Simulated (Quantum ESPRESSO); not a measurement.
# Bands by layer and vacuum level of monolayer GeS, strain -3 %, part 2 of 6

How far below the vacuum do the levels of monolayer GeS, strain -3 % lie, and where along the normal do they sit?

Quantum ESPRESSO 7.5; DFT, PBEsol, plane waves, ultrasoft GBRV pseudopotentials, scalar-relativistic.

So far: The starting structure; Projected DOS and spectra.

## 3. Relaxing the atoms

System of this step: GeS. The cell holds 4 atoms: 2 Ge and 2 S. Cell: a = 3.537 Å, b = 4.170 Å, c = 17.681 Å, α = 90.0°, β = 90.0°, γ = 90.0°. It derives from GeS. How the cell was made: sheets cut from a layered crystal; 1 sheet; biaxial strain (%): -3. Regions: L1, 2 atoms (1 S and 1 Ge); L2, 2 atoms (1 Ge and 1 S). Vacuum lies along c.

Levels and vacuum steps follow bond lengths, so the atoms are relaxed first. A dispersion term is on.

Contents of relax.in:

```
&control
  calculation = 'relax'
  prefix = 'pes'
  outdir = './tmp'
  pseudo_dir = './pp'
  tprnfor = .true.
  nstep = 45
  forc_conv_thr = 0.00117
/
&system
  ibrav = 0
  nat = 4
  ntyp = 2
  ecutwfc = 40.0
  ecutrho = 200.0
  occupations = 'smearing'
  nbnd = 28
  smearing = 'fd'
  degauss = 0.00147
  vdw_corr = 'dft-d3'
  dftd3_version = 4
/
&electrons
  conv_thr = 2.4e-08
  mixing_beta = 0.3
  electron_maxstep = 120
  mixing_mode = 'local-TF'
/
&ions
/
ATOMIC_SPECIES
Ge 72.6300 ge_pbesol_v1.4.uspp.F.UPF
S 32.0600 s_pbesol_v1.4.uspp.F.UPF
CELL_PARAMETERS angstrom
 3.536620000 0.000000000 0.000000000
 0.000000000 4.170030000 0.000000000
 0.000000000 0.000000000 17.681039800
ATOMIC_POSITIONS crystal
Ge 0.750000000 0.627700000 0.575816802
S 0.250000000 0.997700000 0.558981797
S 0.750000000 0.497700000 0.441018203
Ge 0.250000000 0.127700000 0.424183198
K_POINTS automatic
6 6 1 0 0 0
```

On the command line:

```console
$ OMP_NUM_THREADS=1 mpirun -n 4 pw.x -nk 4 -in relax.in > relax.out
```

Output:

```text
[banner, memory and clock lines left out]
Program PWSCF v.7.5 starts

          URL

     Message from routine setup:
     using ibrav=0 with symmetry is DISCOURAGED, use correct ibrav instead

     G-vector sticks info

     bravais-lattice index     =            0
     lattice parameter (alat)  =       6.6832  a.u.
     unit-cell volume          =    1759.6730 (a.u.)^3
     number of atoms/cell      =            4
     number of atomic types    =            2
     number of electrons       =        40.00
     number of Kohn-Sham states=           28
     kinetic-energy cutoff     =      40.0000  Ry
     charge density cutoff     =     200.0000  Ry
     scf convergence threshold =      2.4E-08
     mixing beta               =       0.3000
     number of iterations used =            8  local-TF  mixing
     energy convergence thresh.=      1.0E-04
     force convergence thresh. =      1.2E-03
     Exchange-correlation= SLA  PW   PSX  PSC
                           (   1   4  10   8   0   0   0)
     nstep                     =           45

     celldm(1)=   6.683243  celldm(2)=   0.000000  celldm(3)=   0.000000
     celldm(4)=   0.000000  celldm(5)=   0.000000  celldm(6)=   0.000000

     crystal axes: (cart. coord. in units of alat)
               a(1) = (   1.000000   0.000000   0.000000 )
               a(2) = (   0.000000   1.179100   0.000000 )
               a(3) = (   0.000000   0.000000   4.999417 )

     reciprocal axes: (cart. coord. in units 2 pi/alat)
               b(1) = (  1.000000  0.000000  0.000000 )
               b(2) = (  0.000000  0.848104  0.000000 )
               b(3) = (  0.000000  0.000000  0.200023 )

     PseudoPot. # 1 for Ge read from file:
     ./pp/ge_pbesol_v1.4.uspp.F.UPF
     Pseudo is Ultrasoft + core correction, Zval = 14.0
     Generated by new atomic code, or converted to UPF format
     Using radial grid of  873 points,  6 beta functions with:
                l(1) =   0
                l(2) =   0
                l(3) =   1
                l(4) =   1
                l(5) =   2
                l(6) =   2
     Q(r) pseudized with  8 coefficients,  rinner =    1.400   1.400   1.400
                                                       1.400   1.400

     PseudoPot. # 2 for S  read from file:
     ./pp/s_pbesol_v1.4.uspp.F.UPF
     Pseudo is Ultrasoft + core correction, Zval =  6.0
     Generated by new atomic code, or converted to UPF format
     Using radial grid of  907 points,  6 beta functions with:
                l(1) =   0
                l(2) =   0
                l(3) =   1
                l(4) =   1
                l(5) =   2
                l(6) =   2
     Q(r) pseudized with  8 coefficients,  rinner =    1.300   1.300   1.300
                                                       1.300   1.300

     atomic species   valence    mass     pseudopotential
     Ge               14.00    72.63000     Ge( 1.00)
     S                 6.00    32.06000     S ( 1.00)

      4 Sym. Ops. (no inversion) found ( 3 have fractional translation)

   Cartesian axes

     site n.     atom                  positions (alat units)
         1        Ge     tau(   1) = (   0.7500000   0.7401213   2.8787486  )
         2        S      tau(   2) = (   0.2500000   1.1763885   2.7945834  )
         3        S      tau(   3) = (   0.7500000   0.5868383   2.2048341  )
         4        Ge     tau(   4) = (   0.2500000   0.1505711   2.1206689  )

     DFT-D3 Dispersion Correction (3-body terms):
       Reference C6 values for interpolation:

         atom   Coordination number   C6
         S          0.000           268.01
         S          0.995           261.99
         S          1.990           251.62
         Ge         0.000           727.09
         Ge         0.943           633.70
         Ge         1.945           573.31
         Ge         2.919           459.90
         Ge         3.897           360.58

       Values used:

         atom   Coordination number  R0_AB[au]  C6      C8
         Ge         3.326            3.649    423.99  39050.16
         S          3.309            3.128    251.62  12327.25
         S          3.309            3.128    251.62  12327.25
         Ge         3.326            3.649    423.99  39050.16

         Molecular C6 ( Ry / a.u.^6 ) =      5301.81

     number of k points=    16  Fermi-Dirac smearing, width (Ry)=  0.0015
                       cart. coord. in units 2pi/alat
        k(    1) = (   0.0000000   0.0000000   0.0000000), wk =   0.0555556
        k(    2) = (   0.0000000   0.1413507   0.0000000), wk =   0.1111111
        k(    3) = (   0.0000000   0.2827014   0.0000000), wk =   0.1111111
        k(    4) = (   0.0000000  -0.4240521   0.0000000), wk =   0.0555556
        k(    5) = (   0.1666667   0.0000000   0.0000000), wk =   0.1111111
        k(    6) = (   0.1666667   0.1413507   0.0000000), wk =   0.2222222
        k(    7) = (   0.1666667   0.2827014   0.0000000), wk =   0.2222222
        k(    8) = (   0.1666667  -0.4240521   0.0000000), wk =   0.1111111
        k(    9) = (   0.3333333   0.0000000   0.0000000), wk =   0.1111111
        k(   10) = (   0.3333333   0.1413507   0.0000000), wk =   0.2222222
        k(   11) = (   0.3333333   0.2827014   0.0000000), wk =   0.2222222
        k(   12) = (   0.3333333  -0.4240521   0.0000000), wk =   0.1111111
        k(   13) = (  -0.5000000   0.0000000   0.0000000), wk =   0.0555556
        k(   14) = (  -0.5000000   0.1413507   0.0000000), wk =   0.1111111
        k(   15) = (  -0.5000000   0.2827014   0.0000000), wk =   0.1111111
        k(   16) = (  -0.5000000  -0.4240521   0.0000000), wk =   0.0555556

     Dense  grid:    84035 G-vectors     FFT dimensions: (  32,  36, 160)

     Smooth grid:    60239 G-vectors     FFT dimensions: (  30,  32, 135)

     Initial potential from superposition of free atoms

     starting charge      39.9983, renormalised to      40.0000

     negative rho (up, down):  2.378E-04 0.000E+00
     Starting wfcs are   26 randomized atomic wfcs +    2 random wfcs

     per-process dynamical memory:    70.8 Mb

     Self-consistent Calculation

     iteration #  1     ecut=    40.00 Ry     beta= 0.30
     Davidson diagonalization with overlap
     ethr =  1.00E-02,  avg # of iterations =  5.5

     Threshold (ethr) on eigenvalues was too large:
     Diagonalizing with lowered threshold

     Davidson diagonalization with overlap
     ethr =  2.80E-04,  avg # of iterations =  3.4

     negative rho (up, down):  4.745E-07 0.000E+00

     total energy              =    -474.52447888 Ry
     estimated scf accuracy    <       0.11191947 Ry

[...]
energy             new  =    -474.5120396298 Ry

     CASE: energy            _new < energy            _old

     new trust radius        =       0.0174702577 bohr
     new conv_thr            =       0.0000000002 Ry

ATOMIC_POSITIONS (crystal)
Ge               0.7500000000        0.6160981707        0.5738392141
S                0.2500000000        1.0093018293        0.5588939641
S                0.7500000000        0.5093018293        0.4411060359
Ge               0.2500000000        0.1160981707        0.4261607859

     XML data file
     NEW-OLD atomic charge density approx. for the potential

[...]
per-process dynamical memory:    79.7 Mb

     Self-consistent Calculation

[...]
Threshold (ethr) on eigenvalues was too large:
     Diagonalizing with lowered threshold

[...]
End of self-consistent calculation

[...]
k = 0.0000-0.4241 0.0000 (  7532 PWs)   bands (ev):

[...]
k = 0.1667-0.4241 0.0000 (  7510 PWs)   bands (ev):

[...]
k = 0.3333 0.1414 0.0000 (  7504 PWs)   bands (ev):

[...]
k = 0.3333 0.2827 0.0000 (  7524 PWs)   bands (ev):

[...]
k = 0.3333-0.4241 0.0000 (  7546 PWs)   bands (ev):

[...]
k =-0.5000 0.0000 0.0000 (  7486 PWs)   bands (ev):

[...]
k =-0.5000 0.1414 0.0000 (  7508 PWs)   bands (ev):

[...]
k =-0.5000 0.2827 0.0000 (  7556 PWs)   bands (ev):

[...]
k =-0.5000-0.4241 0.0000 (  7572 PWs)   bands (ev):

[...]
the Fermi energy is    -0.2822 ev

!    total energy              =    -474.51208716 Ry
[...]
smearing contrib. (-TS)   =      -0.00000000 Ry
     internal energy E=F+TS    =    -474.51208716 Ry

     The total energy is F=E-TS. E is the sum of the following terms:
     one-electron contribution =   -1443.99198115 Ry
     hartree contribution      =     741.57036071 Ry
     xc contribution           =    -131.87005922 Ry
     ewald contribution        =     359.82839578 Ry
     DFT-D3 Dispersion         =      -0.04880328 Ry

     convergence has been achieved in   9 iterations

[...]
Forces acting on atoms (cartesian axes, Ry/au):

     atom    1 type  1   force =     0.00000000    0.00014729    0.00107056
     atom    2 type  2   force =     0.00000000   -0.00014729    0.00311567
     atom    3 type  2   force =     0.00000000   -0.00014729   -0.00311567
     atom    4 type  1   force =     0.00000000    0.00014729   -0.00107056

     Total force =     0.004668     Total SCF correction =     0.000016
     Energy error            =      4.8E-05 Ry
     Gradient error          =      3.1E-03 Ry/Bohr

     number of scf cycles    =  10
     number of bfgs steps    =   9

     energy             old  =    -474.5120396298 Ry
     energy             new  =    -474.5120871582 Ry

     CASE: energy            _new < energy            _old

     new trust radius        =       0.0253271389 bohr
     new conv_thr            =       0.0000000002 Ry

ATOMIC_POSITIONS (crystal)
Ge               0.7500000000        0.6158418720        0.5730836102
S                0.2500000000        1.0095581280        0.5595356018
S                0.7500000000        0.5095581280        0.4404643982
Ge               0.2500000000        0.1158418720        0.4269163898

     XML data file
     NEW-OLD atomic charge density approx. for the potential

[...]
per-process dynamical memory:    79.7 Mb

     Self-consistent Calculation

[...]
Threshold (ethr) on eigenvalues was too large:
     Diagonalizing with lowered threshold

[...]
total energy              =    -474.51214154 Ry
     estimated scf accuracy    <       0.00000040 Ry

     iteration #  4     ecut=    40.00 Ry     beta= 0.30
     Davidson diagonalization with overlap
     ethr =  9.97E-10,  avg # of iterations =  3.2

     negative rho (up, down):  9.434E-05 0.000E+00

     total energy              =    -474.51214147 Ry
     estimated scf accuracy    <       0.00000014 Ry

     iteration #  5     ecut=    40.00 Ry     beta= 0.30
     Davidson diagonalization with overlap
     ethr =  3.62E-10,  avg # of iterations =  2.0

     negative rho (up, down):  8.865E-05 0.000E+00

     total energy              =    -474.51214147 Ry
     estimated scf accuracy    <       0.00000003 Ry

     iteration #  6     ecut=    40.00 Ry     beta= 0.30
     Davidson diagonalization with overlap
     ethr =  6.52E-11,  avg # of iterations =  2.1

     negative rho (up, down):  7.524E-05 0.000E+00

     total energy              =    -474.51214149 Ry
     estimated scf accuracy    <       0.00000002 Ry

     iteration #  7     ecut=    40.00 Ry     beta= 0.30
     Davidson diagonalization with overlap
     ethr =  4.63E-11,  avg # of iterations =  2.0

     negative rho (up, down):  7.118E-05 0.000E+00

     total energy              =    -474.51214148 Ry
     estimated scf accuracy    <          4.3E-09 Ry

     iteration #  8     ecut=    40.00 Ry     beta= 0.30
     Davidson diagonalization with overlap
     ethr =  1.07E-11,  avg # of iterations =  1.6

     negative rho (up, down):  6.204E-05 0.000E+00

     total energy              =    -474.51214148 Ry
     estimated scf accuracy    <          2.6E-09 Ry

     iteration #  9     ecut=    40.00 Ry     beta= 0.30
     Davidson diagonalization with overlap
     ethr =  6.54E-12,  avg # of iterations =  2.0

     negative rho (up, down):  6.153E-05 0.000E+00

     total energy              =    -474.51214148 Ry
     estimated scf accuracy    <          3.9E-10 Ry

     iteration # 10     ecut=    40.00 Ry     beta= 0.30
     Davidson diagonalization with overlap
     ethr =  9.71E-13,  avg # of iterations =  2.4

     negative rho (up, down):  6.076E-05 0.000E+00

     total energy              =    -474.51214148 Ry
     estimated scf accuracy    <          2.5E-10 Ry

     iteration # 11     ecut=    40.00 Ry     beta= 0.30
     Davidson diagonalization with overlap
     ethr =  6.26E-13,  avg # of iterations =  1.9

     negative rho (up, down):  5.930E-05 0.000E+00

     End of self-consistent calculation

          k = 0.0000 0.0000 0.0000 (  7537 PWs)   bands (ev):

[...]
3.8889   4.0159   4.1477   5.6294

          k = 0.0000 0.1414 0.0000 (  7542 PWs)   bands (ev):

[...]
3.4206   4.2468   4.3323   4.8819

          k = 0.0000 0.2827 0.0000 (  7528 PWs)   bands (ev):

[...]
3.5210   3.6842   4.3610   4.9375

          k = 0.0000-0.4241 0.0000 (  7532 PWs)   bands (ev):

[...]
2.6165   2.6165   5.3424   5.3424

          k = 0.1667 0.0000 0.0000 (  7503 PWs)   bands (ev):

[...]
3.5866   4.3256   4.4743   4.8382

          k = 0.1667 0.1414 0.0000 (  7534 PWs)   bands (ev):

[...]
-25.1264 -25.1205 -15.2919 -13.5481  -9.1148  -6.9701  -5.3941  -5.1462
    -3.5780  -3.3940  -1.8013  -1.4320   0.9312   1.7019   2.6117   3.6038
     3.7793   4.1571   4.5133   4.5266

          k = 0.1667 0.2827 0.0000 (  7530 PWs)   bands (ev):

   -25.1921 -25.1888 -25.1839 -25.1838 -25.1530 -25.1486 -25.1401 -25.1377
   -25.1253 -25.1220 -14.8606 -13.7692  -9.3446  -8.0955  -5.2541  -4.5701
    -3.9242  -2.9820  -1.7232  -1.4855   1.5198   1.9407   2.4544   3.0032
     3.9196   4.3338   4.6745   5.0950

          k = 0.1667-0.4241 0.0000 (  7510 PWs)   bands (ev):

   -25.1905 -25.1905 -25.1843 -25.1843 -25.1499 -25.1499 -25.1389 -25.1389
   -25.1237 -25.1237 -14.2728 -14.2728  -9.0064  -9.0064  -4.6476  -4.6476
    -3.6986  -3.6986  -1.5328  -1.5328   1.9008   1.9008   2.8414   2.8414
     3.9289   3.9289   5.5609   5.5610

          k = 0.3333 0.0000 0.0000 (  7478 PWs)   bands (e
```

It took 2.7 min on 4 MPI ranks of AMD EPYC 9R14 (Zen 4), shared host; 11 min of CPU time.

The steps of the relaxation:

```tsv
step	energy less that of the first step (eV)	largest force (eV/Å)
1	0.0000	0.5046
2	-0.0178	0.3790
3	-0.0316	0.2457
4	-0.0423	0.0994
5	-0.0436	0.0641
6	-0.0438	0.0568
7	-0.0441	0.0461
8	-0.0445	0.0545
9	-0.0450	0.0672
10	-0.0456	0.0802
11	-0.0464	0.0876
12	-0.0470	0.0782
13	-0.0477	0.0604
14	-0.0482	0.0272
```

The atoms that moved most (Å):

```tsv
atom	dx	dy	dz	length
Ge4	0.000	-0.053	0.068	0.086
Ge1	0.000	-0.053	-0.068	0.086
S3	0.000	0.053	-0.043	0.068
S2	0.000	0.053	0.043	0.068
```

The relaxed structure:

```xyz
4
Lattice="3.5366 0.0000 0.0000 0.0000 4.1700 0.0000 0.0000 0.0000 17.6810" Properties=species:S:1:pos:R:3
Ge    2.6525    2.5642   10.1134
S     0.8842    4.2138    9.9259
S     2.6525    2.1288    7.7551
Ge    0.8842    0.4792    7.5676
```

A gap read on the k-mesh alone can miss the band edges.

This step gave:

```yaml
free_energy: -6456.0684 eV
fermi_energy: -0.1911 eV
gap_on_the_k_mesh: 1.244 eV
```

The relaxation ends 12 meV an atom lower, with a largest force of 0.027 eV/Å.

(Continued in part 3 of 6.)

[Logs are printed without paths, hosts, clocks, repeated set-up lines and the standing remarks that a program may print on its own settings, such as how far it seeks lower states.]

[Hosts, paths, dates, database ids (printed as entryN), source tags and the programs' standing remarks are cut or masked in the printed files.]

[Maps of the electrostatic potential energy from the unnamed code leave out the sawtooth potential of an applied field or a dipole correction, so their vacuum need not be flat; work functions include it.]
